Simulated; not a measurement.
# Effective band structure of Ba3MgNb2O9, part 2 of 2

Wanted: the spectral function A(k,E) of Ba3MgNb2O9 along the parent's path. Spin–orbit coupling is left out of the bands unless a step names it.

DFT, LDA, plane-wave PAW, default files, scalar-relativistic.

So far: The structure; Effective bands.

## (2) Effective bands (continued)

Electronic bands along the path, in eV, zero at the valence-band maximum; # counts the bands kept:

| point | up #32 | up #34 | up #35 | up #36 | down #32 | down #34 | down #35 | down #36 |
| --- | --- | --- | --- | --- | --- | --- | --- | --- |
| Γ | -0.38 | -0.22 | -0.22 | -0.21 | -0.38 | -0.22 | -0.22 | -0.21 |
| 0.40 of the way | -0.49 | -0.33 | -0.32 | -0.15 | -0.49 | -0.33 | -0.32 | -0.15 |
| M | -0.70 | -0.65 | -0.57 | -0.05 | -0.70 | -0.65 | -0.57 | -0.05 |
| 0.40 of the way | -0.83 | -0.52 | -0.46 | -0.10 | -0.83 | -0.52 | -0.46 | -0.10 |
| K | -0.96 | -0.31 | -0.31 | -0.28 | -0.96 | -0.31 | -0.31 | -0.28 |
| 0.40 of the way | -0.85 | -0.42 | -0.22 | -0.22 | -0.85 | -0.42 | -0.22 | -0.22 |
| Γ | -0.38 | -0.22 | -0.22 | -0.21 | -0.38 | -0.22 | -0.22 | -0.21 |
| 0.60 of the way | -0.32 | -0.11 | -0.11 | -0.05 | -0.32 | -0.11 | -0.11 | -0.05 |
| A | -0.36 | 0.00 | 0.00 | 0.00 | -0.36 | 0.00 | 0.00 | 0.00 |
| 0.60 of the way | -0.63 | -0.45 | -0.36 | -0.15 | -0.63 | -0.45 | -0.36 | -0.15 |
| L | -0.72 | -0.62 | -0.46 | -0.26 | -0.72 | -0.62 | -0.46 | -0.26 |
| 0.60 of the way | -0.76 | -0.68 | -0.52 | -0.43 | -0.76 | -0.68 | -0.52 | -0.43 |
| H | -0.68 | -0.64 | -0.61 | -0.61 | -0.68 | -0.64 | -0.61 | -0.61 |
| 0.40 of the way | -0.71 | -0.51 | -0.37 | -0.27 | -0.71 | -0.51 | -0.37 | -0.27 |
| A | -0.36 | 0.00 | 0.00 | 0.00 | -0.36 | 0.00 | 0.00 | 0.00 |
| jump to L | -0.72 | -0.62 | -0.46 | -0.26 | -0.72 | -0.62 | -0.46 | -0.26 |
| 0.40 of the way | -0.69 | -0.64 | -0.55 | -0.15 | -0.69 | -0.64 | -0.55 | -0.15 |
| M | -0.70 | -0.65 | -0.57 | -0.05 | -0.70 | -0.65 | -0.57 | -0.05 |
| jump to H | -0.68 | -0.64 | -0.61 | -0.61 | -0.68 | -0.64 | -0.61 | -0.61 |
| 0.60 of the way | -0.81 | -0.40 | -0.40 | -0.35 | -0.81 | -0.40 | -0.40 | -0.35 |
| K | -0.96 | -0.31 | -0.31 | -0.28 | -0.96 | -0.31 | -0.31 | -0.28 |

Of the projections kept (Ba s, Ba p, Nb s, Nb d, Mg s, O s, O p, not projected), the largest for each band there; the rest of the weight can lie on other orbitals:

| point | up #32 | up #34 | up #35 | up #36 | down #32 | down #34 | down #35 | down #36 |
| --- | --- | --- | --- | --- | --- | --- | --- | --- |
| Γ | O p 0.98 | O p 0.96 | O p 0.96 | O p 0.99 | O p 0.98 | O p 0.96 | O p 0.96 | O p 0.99 |
| M | O p 0.95 | O p 0.91 | O p 0.96 | O p 0.98 | O p 0.95 | O p 0.91 | O p 0.96 | O p 0.98 |
| K | O p 0.94 | O p 0.97 | O p 0.97 | O p 0.96 | O p 0.94 | O p 0.97 | O p 0.97 | O p 0.96 |
| Γ | O p 0.98 | O p 0.96 | O p 0.96 | O p 0.99 | O p 0.98 | O p 0.96 | O p 0.96 | O p 0.99 |
| A | O p 0.96 | O p 0.99 | O p 0.99 | O p 0.99 | O p 0.96 | O p 0.99 | O p 0.99 | O p 0.99 |
| L | O p 0.96 | O p 0.96 | O p 0.96 | O p 0.97 | O p 0.96 | O p 0.96 | O p 0.96 | O p 0.97 |

Peaks of A(k,E) at the labelled points: for each region the eleven nearest the zero at most, each over 6 % of that point's highest, and the highest may be left out; weight and spread sum the levels within three half widths or 0.3 eV, so near peaks share levels. Peaks of the spectral function, the first 40 of 42 rows:

| point | weight on | E (eV) | A (1/eV) | weight near the peak | rms spread of levels (eV) |
| --- | --- | --- | --- | --- | --- |
| Γ | total | -2.41 | 4.065 | 0.868 | 0.048 |
| Γ | total | -2.31 | 4.33 | 2.78 | 0.162 |
| Γ | total | -2.01 | 36.29 | 5.732 | 0.005 |
| Γ | total | -1.11 | 36.62 | 5.8 | 0.005 |
| Γ | total | -0.33 | 16.53 | 5.758 | 0.066 |
| Γ | total | -0.23 | 24.09 | 5.758 | 0.066 |
| Γ | total | 2.79 | 9.806 | 3.882 | 0.072 |
| Γ | total | 2.93 | 17.21 | 3.882 | 0.072 |
| Γ | total | 4.87 | 25.51 | 4.136 | 0.04 |
| Γ | total | 6.45 | 12.41 | 1.955 | 0 |
| X | total | -3.29 | 1.956 | 0.381 | 0.128 |
| X | total | -2.97 | 3.322 | 1.52 | 0.141 |
| X | total | -2.67 | 7.476 | 5.262 | 0.111 |
| X | total | -2.43 | 22.87 | 6.095 | 0.111 |
| X | total | -1.83 | 22.19 | 3.663 | 0.012 |
| X | total | -1.43 | 5.61 | 1.678 | 0.086 |
| X | total | -1.27 | 6.637 | 1.678 | 0.086 |
| X | total | -0.71 | 19.59 | 4.411 | 0.068 |
| X | total | 2.99 | 8.077 | 1.262 | 0 |
| X | total | 4.31 | 10.95 | 2.651 | 0.047 |
| X | total | 4.37 | 11.2 | 2.651 | 0.047 |
| M | total | -3.99 | 11.28 | 3.446 | 0.075 |
| M | total | -3.27 | 6.145 | 2.436 | 0.14 |
| M | total | -2.99 | 10.57 | 3.136 | 0.159 |
| M | total | -2.87 | 4.961 | 2.254 | 0.077 |
| M | total | -2.01 | 3.999 | 0.886 | 0.089 |
| M | total | -1.85 | 2.228 | 1.512 | 0.194 |
| M | total | -1.65 | 3.478 | 2.632 | 0.143 |
| M | total | -1.57 | 3.395 | 2.718 | 0.144 |
| M | total | -1.41 | 12.08 | 2.497 | 0.1 |
| M | total | -0.91 | 22.89 | 4.276 | 0.059 |
| M | total | -0.05 | 12.6 | 1.964 | 0 |
| R | total | -4.33 | 12.36 | 1.901 | 0 |
| R | total | -3.97 | 20.11 | 3.176 | 0 |
| R | total | -3.01 | 5.51 | 4.534 | 0.117 |
| R | total | -2.73 | 22.68 | 4.533 | 0.116 |
| R | total | -2.39 | 8.023 | 1.211 | 0.018 |
| R | total | -1.61 | 2.396 | 0.616 | 0.069 |
| R | total | -1.49 | 2.196 | 0.616 | 0.069 |
| R | total | 0.01 | 36.57 | 5.883 | 0.001 |

Edge weights, by row:

| state (among the solved points) | E (eV) | k1 | k2 | k3 | weight |
| --- | --- | --- | --- | --- | --- |
| valence top | 0 | 0.5 | 0.4993 | 0.5 | 0.986 |
| conduction bottom | 2.778 | 0 | 0 | 0 | 0.647 |
| conduction bottom | 2.778 | 0.6667 | 0.3333 | 0.6667 | 0.177 |
| conduction bottom | 2.778 | 0.3333 | 0.6667 | 0.3333 | 0.177 |

The DOS has structure finer than the step of the table below, so its rows give means over 1 eV, whole bins alone (the curve runs from -26.3 to 6.08 eV). Peaks (eV: height): total -24.7: 33.3, -15.3: 33.0, -9.9: 31.1, 4.4: 22.0; O 2p -2.8: 14.5, -1.4: 15.0, -0.7: 19.4, -0.5: 19.1; Ba 5p -9.9: 28.8; Nb 4d -4.1: 3.83, -2.9: 4.41, 3.9: 5.00, 4.4: 13.4; Nb 5p* -15.3: 0.849, -1.6: 0.464, -1.0: 0.412, 4.4: 1.11.

* holds the states left over by the projection beside any projected weight of its own, shared among the starred shells. DOS against E, zero at the valence-band maximum; means over each step; 7 of 12 lines; values in states/eV/cell:

| E (eV) | total | O 2p | Ba 5p | Nb 4d | Nb 5p* | Ba 6p | O 2s |
| --- | --- | --- | --- | --- | --- | --- | --- |
| -25 | 6.00 | 0.0573 | 5.4e-4 | 0.0663 | 0.00443 | 0 | 0.00844 |
| -24 | 0.00139 | 0 | 0 | 0 | 0 | 0 | 0 |
| -23 | 0 | 0 | 0 | 0 | 0 | 0 | 0 |
| -22 | 0 | 0 | 0 | 0 | 0 | 0 | 0 |
| -21 | 0 | 0 | 0 | 0 | 0 | 0 | 0 |
| -20 | 0 | 0 | 0 | 0 | 0 | 0 | 0 |
| -19 | 0 | 0 | 0 | 0 | 0 | 0 | 0 |
| -18 | 0 | 0 | 0 | 0 | 0 | 0 | 0 |
| -17 | 0.624 | 0.00203 | 0.0187 | 0.0306 | 4.4e-4 | 0 | 0.432 |
| -16 | 11.5 | 0.0279 | 0.171 | 1.05 | 0.0986 | 0 | 9.20 |
| -15 | 5.85 | 0.0165 | 0.105 | 0.0552 | 0.148 | 0 | 5.34 |
| -14 | 0 | 0 | 0 | 0 | 0 | 0 | 0 |
| -13 | 0 | 0 | 0 | 0 | 0 | 0 | 0 |
| -12 | 0 | 0 | 0 | 0 | 0 | 0 | 0 |
| -11 | 0.134 | 0.0116 | 0.115 | 0.00649 | 4.5e-5 | 0 | 8.5e-4 |
| -10 | 17.9 | 0.723 | 16.4 | 0.226 | 0.0142 | 0 | 0.429 |
| -9 | 0.00770 | 6.5e-5 | 0.00726 | 1.7e-5 | 6.9e-6 | 0 | 3.0e-4 |
| -8 | 0 | 0 | 0 | 0 | 0 | 0 | 0 |
| -7 | 0 | 0 | 0 | 0 | 0 | 0 | 0 |
| -6 | 0 | 0 | 0 | 0 | 0 | 0 | 0 |
| -5 | 0.757 | 0.510 | 0 | 0.146 | 0.00405 | 0.00362 | 0.00607 |
| -4 | 7.58 | 5.22 | 0 | 1.61 | 0.0731 | 0.0606 | 0.137 |
| -3 | 12.7 | 8.87 | 0 | 2.70 | 0.197 | 0.480 | 0.114 |
| -2 | 10.7 | 9.22 | 0 | 0.572 | 0.328 | 0.185 | 0.104 |
| -1 | 16.7 | 15.6 | 0 | 0.183 | 0.361 | 0.235 | 0.0709 |
| 0 | 5.57 | 5.38 | 0 | 0.0220 | 0.0771 | 0.0427 | 0.00713 |
| 1 | 0 | 0 | 0 | 0 | 0 | 0 | 0 |
| 2 | 0 | 0 | 0 | 0 | 0 | 0 | 0 |
| 3 | 2.81 | 0.633 | 0 | 1.92 | 0.132 | 0.00254 | 0.00892 |
| 4 | 8.37 | 2.31 | 0 | 5.19 | 0.437 | 0.00831 | 0.0148 |
| 5 | 1.12 | 0.253 | 0 | 0.511 | 0.219 | 9.6e-4 | 0.00499 |

This run's widths, added to any smearing of the DOS itself: Gaussian 0.6 eV, Lorentzian 0.2 eV. Table of intensity by binding energy, zero at the valence-band maximum; values in % of the maximum within 13 eV:

| binding energy (eV) | 21.2 eV | 150 eV | 1253.6 eV | 1486.7 eV | 5950 eV |
| --- | --- | --- | --- | --- | --- |
| -1 | 2.29 | 2.25 | 0.219 | 0.177 | 0.0560 |
| 0 | 34.6 | 34.8 | 2.29 | 1.73 | 0.260 |
| 1 | 96.7 | 96.6 | 6.87 | 5.26 | 0.886 |
| 2 | 67.8 | 63.6 | 6.65 | 5.27 | 1.07 |
| 3 | 85.4 | 64.8 | 12.9 | 10.5 | 2.07 |
| 4 | 55.3 | 42.6 | 8.98 | 7.35 | 1.70 |
| 5 | 6.88 | 5.49 | 1.22 | 1.02 | 0.337 |
| 6 | 1.17 | 1.10 | 0.413 | 0.379 | 0.262 |
| 7 | 0.606 | 0.735 | 0.521 | 0.502 | 0.434 |
| 8 | 0.383 | 0.808 | 1.09 | 1.07 | 1.02 |
| 9 | - | 3.47 | 7.95 | 7.94 | 7.89 |
| 10 | - | 39.5 | 95.7 | 95.7 | 95.6 |
| 11 | - | 2.47 | 5.13 | 5.11 | 5.02 |
| 12 | - | 0.820 | 1.05 | 1.02 | 0.911 |
| 13 | - | 0.949 | 0.746 | 0.698 | 0.500 |
| 14 | - | 2.19 | 1.26 | 1.12 | 0.570 |
| 15 | - | 42.3 | 21.3 | 18.6 | 7.35 |
| 16 | - | 85.2 | 44.5 | 38.8 | 15.0 |
| 17 | - | 8.66 | 4.62 | 4.06 | 1.75 |
| 18 | - | 1.20 | 0.668 | 0.593 | 0.292 |
| 19 | - | 0.564 | 0.338 | 0.304 | 0.181 |
| 20 | - | 0.352 | 0.236 | 0.217 | 0.159 |
| 21 | - | 0.263 | 0.211 | 0.199 | 0.183 |
| 22 | - | 0.242 | 0.257 | 0.249 | 0.281 |
| 23 | - | 0.337 | 0.511 | 0.509 | 0.664 |
| 24 | - | 2.64 | 5.33 | 5.38 | 7.55 |
| 25 | - | 12.2 | 25.2 | 25.4 | 35.8 |
| 26 | - | 0.443 | 0.815 | 0.819 | 1.13 |

Maxima picked by a test of local sharpness, so broad peaks and shoulders can be missing; peaks within 0.45 eV of a curve's cut are left out. Valence peaks, by row:

| photon energy (eV) | binding energy (eV) | height (% of the maximum within 13 eV) | main shell | its share (%) |
| --- | --- | --- | --- | --- |
| 21.2 | 2.741 | 94.29 | O 2p | 66.75 |
| 21.2 | 0.7911 | 100 | O 2p | 97.56 |
| 150 | 24.69 | 20.01 | Ba 5s | 95.16 |
| 150 | 15.59 | 111.2 | O 2s | 97.15 |
| 150 | 9.891 | 40.89 | Ba 5p | 76.8 |
| 150 | 2.691 | 72.71 | O 2p | 87.88 |
| 150 | 0.7911 | 100 | O 2p | 98.65 |
| 1254 | 24.69 | 41.41 | Ba 5s | 98.58 |
| 1254 | 15.59 | 56.85 | O 2s | 92.36 |
| 1254 | 9.891 | 100 | Ba 5p | 96.93 |
| 1254 | 2.791 | 13.8 | Nb 4d | 66.47 |
| 1254 | 0.8911 | 6.965 | O 2p | 81.06 |
| 1487 | 24.69 | 41.81 | Ba 5s | 98.75 |
| 1487 | 15.59 | 49.57 | O 2s | 92.17 |
| 1487 | 9.891 | 100 | Ba 5p | 97.39 |
| 1487 | 2.791 | 11.19 | Nb 4d | 67.83 |
| 5950 | 24.69 | 59 | Ba 5s | 99.45 |
| 5950 | 15.59 | 19.14 | O 2s | 88.84 |
| 5950 | 9.891 | 100 | Ba 5p | 99.16 |

The intensity has structure finer than the step of the table below, so its rows give means over 1 eV, whole bins alone (the curve runs from -26.3 to 1.38 eV). Peaks (eV: height): Nb L-beta2 -15.9: 28.3, -3.1: 99.9; Mg L2,3 -24.7: 13.8, -16.1: 84.1, -4.4: 99.4; O K -0.8: 99.8; O K, E along x -0.8: 100; O K, E along y -0.8: 100.

Shapes are the site's partial DOS without matrix elements, which overweights lines from ligand s bands. Table of intensity by emission energy less the core level's binding energy, zero at the valence-band maximum; means over each step; values in % of the unpolarised maximum:

| emission energy less the core level's binding energy (eV) | Nb L-beta2 | Mg L2,3 | O K | O K, E along x | O K, E along y | O K, E along z |
| --- | --- | --- | --- | --- | --- | --- |
| -25 | 2.01 | 8.85 | 0.260 | 0.262 | 0.262 | 0.258 |
| -24 | 1.83 | 3.06 | 0.138 | 0.139 | 0.139 | 0.137 |
| -23 | 1.20 | 0.00415 | 0.0231 | 0.0232 | 0.0232 | 0.0231 |
| -22 | 1.14 | 7.9e-4 | 0.0217 | 0.0218 | 0.0218 | 0.0217 |
| -21 | 1.36 | 8.6e-4 | 0.0233 | 0.0234 | 0.0234 | 0.0233 |
| -20 | 1.87 | 0.00120 | 0.0259 | 0.0259 | 0.0259 | 0.0259 |
| -19 | 2.97 | 0.00209 | 0.0293 | 0.0293 | 0.0293 | 0.0293 |
| -18 | 5.90 | 0.0333 | 0.0346 | 0.0346 | 0.0346 | 0.0346 |
| -17 | 15.1 | 15.4 | 0.0750 | 0.0748 | 0.0748 | 0.0753 |
| -16 | 26.7 | 67.7 | 0.209 | 0.211 | 0.211 | 0.204 |
| -15 | 17.7 | 10.2 | 0.154 | 0.155 | 0.155 | 0.151 |
| -14 | 7.39 | 0.0394 | 0.0675 | 0.0676 | 0.0676 | 0.0674 |
| -13 | 4.39 | 0.00211 | 0.0814 | 0.0814 | 0.0814 | 0.0814 |
| -12 | 4.14 | 0.00147 | 0.121 | 0.121 | 0.121 | 0.122 |
| -11 | 6.15 | 0.101 | 0.818 | 0.810 | 0.810 | 0.835 |
| -10 | 8.40 | 1.98 | 3.65 | 3.67 | 3.67 | 3.61 |
| -9 | 6.64 | 0.571 | 0.804 | 0.813 | 0.813 | 0.785 |
| -8 | 6.25 | 0.00253 | 0.281 | 0.281 | 0.281 | 0.281 |
| -7 | 8.75 | 0.00334 | 0.395 | 0.395 | 0.395 | 0.396 |
| -6 | 16.3 | 0.172 | 0.790 | 0.789 | 0.789 | 0.792 |
| -5 | 39.1 | 40.3 | 7.52 | 7.52 | 7.52 | 7.53 |
| -4 | 78.6 | 64.6 | 33.8 | 33.7 | 33.7 | 34.1 |
| -3 | 96.8 | 29.7 | 55.9 | 55.4 | 55.4 | 56.8 |
| -2 | 64.3 | 7.38 | 67.8 | 68.4 | 68.4 | 66.6 |
| -1 | 29.6 | 3.37 | 93.4 | 93.7 | 93.7 | 92.6 |
| 0 | 14.2 | 0.464 | 42.2 | 42.0 | 42.0 | 42.6 |

Shapes are the site's partial DOS without matrix elements, which overweights lines from ligand s bands. Emission peaks, by row:

| line | energy (eV) | height (%) |
| --- | --- | --- |
| Nb L-beta2 | -15.89 | 28.34 |
| Nb L-beta2 | -10.04 | 8.717 |
| Nb L-beta2 | -3.091 | 100 |
| Mg L2,3 | -24.74 | 13.87 |
| Mg L2,3 | -16.09 | 84.24 |
| Mg L2,3 | -4.441 | 100 |
| Mg L2,3 | -3.441 | 41.44 |
| O K | -2.591 | 64.69 |
| O K | -0.8411 | 100 |
| O K, E along x | -2.541 | 65.22 |
| O K, E along x | -0.8411 | 100.3 |
| O K, E along y | -2.541 | 65.22 |
| O K, E along y | -0.8411 | 100.3 |
| O K, E along z | -2.691 | 64.05 |
| O K, E along z | -0.8411 | 99.32 |

The spectra weight each projected shell by its atomic cross section (Dirac–Hartree–Slater) and angular factor, for unpolarised light with the analyser at 54.7° from the beam. Broadening, on top of any smearing of the DOS itself: a Gaussian of 0.6 eV and a Lorentzian of 0.2 eV plus 0 times the binding energy (full widths), Fermi edge at 77 K. Curves are cut 10 eV under the photon energy, above any shell that the free atom's threshold puts out of reach, or at the lower edge of the window: 8.8 eV at 21.2 eV, 26.3 eV at 150 eV, 26.3 eV at 1253.6 eV, 26.3 eV at 1486.7 eV and 26.3 eV at 5950 eV. A star in tables and legends marks shells that hold the states left over by the projection (1.3 % of the filled ones), a stand-in for orbitals that the files don't project on. Dipole terms alone, which is rough above 3 keV; no background, satellites or final-state effects.

How the area divides among the shells (%):

| shell | 21.2 eV | 150 eV | 1253.6 eV | 1486.7 eV | 5950 eV |
| --- | --- | --- | --- | --- | --- |
| Ba 5s | 0.0 | 3.1 | 13.8 | 14.9 | 27.1 |
| Ba 5p | 0.0 | 6.3 | 39.7 | 42.8 | 55.7 |
| Nb 4d | 17.8 | 3.7 | 9.0 | 8.0 | 1.8 |
| O 2s | 0.0 | 29.7 | 29.7 | 27.7 | 13.2 |
| O 2p | 82.1 | 56.8 | 6.7 | 5.3 | 0.6 |

At this lattice the functional leaves a pressure of -6.6 GPa, which narrows the bands against the functional's own equilibrium. The starting moments died away, so the state found is non-magnetic.

## (3) Summary of results

```json
{
 "least gap of the main run, on its meshes and path": "2.78 eV",
 "valence top among the solved points": "0.00 eV, weight 0.99 at (0.50, 0.50, 0.50) of the small cell's zone",
 "conduction bottom among the solved points": "2.78 eV, weight 0.65 at (0.00, 0.00, 0.00) of the small cell's zone",
 "weight of the stored levels near the edges (6 eV each way at most) held by levels of under half a state": "23 %, in 15.2 levels a point",
 "strongest listed peak within 13 eV of the zero, at 1486.7 eV": "9.9 eV binding, mostly Ba 5p",
 "strongest listed peak within 13 eV of the zero, at 21.2 eV": "0.8 eV binding, mostly O 2p",
 "Nb 4d centre of the filled part": "-5.76 eV (3.3 states an atom)"
}
```

In words: In Ba3MgNb2O9, 37 % of the unfolded weight of the stored levels near the edges (6 eV each way at most) lies in levels of weight 0.8 or more, which follow one band of the small cell, and 23 % in levels under 0.5 (counting the strongest levels, 40 or so a point); close or degenerate levels can share a band's weight without a visible splitting, and the cell has a gap of 2.78 eV. At 1486.7 eV the valence spectrum has its highest listed peak within 13 eV at 9.9 eV (Ba 5p). The shell named is the one with most of the intensity, cross sections included, not always the one with most states there. Spin–orbit coupling is left out, which matters for the heavy atoms here. Semilocal Kohn–Sham gaps are too small. The cell isn't relaxed at this level (forces up to 0.39 eV/Å). The small cell is a construct: the lattice that results if the sites told apart by the superstructure are taken as alike. No such crystal need exist. Point labels of the unfolded spectra are those of the small cell's ideal zone; band tables of other cells use their own zones, and a strained cell shifts the points a little. In an ordered cell, fractional weights come from the new period, which folds the small cell's bands onto each other and mixes them.

Run time: 1.8 min on 4 threads of Intel Xeon Platinum 8488C (Sapphire Rapids), shared host (SCF, states at listed k-points, bands and DOS, LDA, spin-polarised, Ba3MgNb2O9, 15 atoms, k-mesh 6×6×4, cutoff 420 eV, dense mesh 6×6×6).

[Logs are printed without paths, hosts, clocks, repeated set-up lines and the standing remarks that a program may print on its own settings, such as how far it seeks lower states.]

[Hosts, paths, dates, database ids (printed as entryN), source tags and the programs' standing remarks are cut or masked in the printed files.]

[Maps of the electrostatic potential energy from the program leave out the sawtooth potential of an applied field or a dipole correction, so their vacuum need not be flat; work functions include it.]
